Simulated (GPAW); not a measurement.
Two runs on LiF (Griceite).

The structure is cubic, space group Fm-3m (No. 225). The conventional cell has a = 4.028 Å, b = 4.028 Å, c = 4.028 Å, α = 90.00°, β = 90.00°, γ = 90.00°. Li has 6 F at 2.01 Å nearest. F has 6 Li at 2.01 Å nearest. Farther neighbours and most contacts between anions are not listed.

```xyz
2
Lattice="0.0000 2.0140 2.0140 2.0140 0.0000 2.0140 2.0140 2.0140 0.0000" Properties=species:S:1:pos:R:3 pbc="T T T"
Li    0.0000    0.0000    0.0000
F     2.0140    2.0140    2.0140
```

The cell and positions come from the Crystallography Open Database and are kept as given unless a step says otherwise.

The first (GPAW, one-shot HSE06 on PBE, PAW, 8×8×8 mesh, static) moved the gap on the mesh from 9.07 eV to 11.31 eV.

**Question.** What gap does the second give (GPAW, G0W0 on PBE, extrapolated in the cutoff, PAW, 8×8×8 mesh, screening to 350 eV, Godby-Needs plasmon pole)?

13.55 eV, that is +2.24 eV from the first. The hybrid holds a fixed share of exchange, while G0W0 computes the screening of this system.

These stock PAW sets were not made for GW.

In the G0W0, extrapolated in the cutoff run levels were corrected at 1 k point alone, so a gap called «on the mesh» is the least over those, and an edge elsewhere would be missed.

Measured cost of this study's runs, whether or not they are used above (GPAW, LiF, 2 atoms, cutoff 600 eV), all on 4 MPI ranks of AMD EPYC 9R14 (Zen 4), shared host:

| run | level | k-mesh | bands | screening cutoff | frequencies | wall time |
| --- | --- | --- | --- | --- | --- | --- |
| SCF | PBE | 10×10×10 | – | – | – | 4.4 s |
| states at fixed density | PBE | 8×8×8 | 252 | – | – | 5.3 s |
| hybrid levels | HSE06 on PBE | 8×8×8 | – | – | – | 4.3 s |
| G0W0 | PBE | 8×8×8 | – | 350 eV | plasmon pole | 11 min |

Each time is that of one step. Some steps read the files of earlier runs, which need not all be listed here.

[Paths, hosts, dates, memory and timing lines, banners, echoed tables and standing remarks are left out of the program output.]

[Logs are printed without paths, hosts, clocks, repeated set-up lines and the standing remarks that a program may print on its own settings, such as how far it seeks lower states.]

[Runs of the session that timed out or met a known fault of the program may be left out.]

[Hosts, paths, dates, database ids (printed as entryN), source tags and the programs' standing remarks are cut or masked in the printed files.]
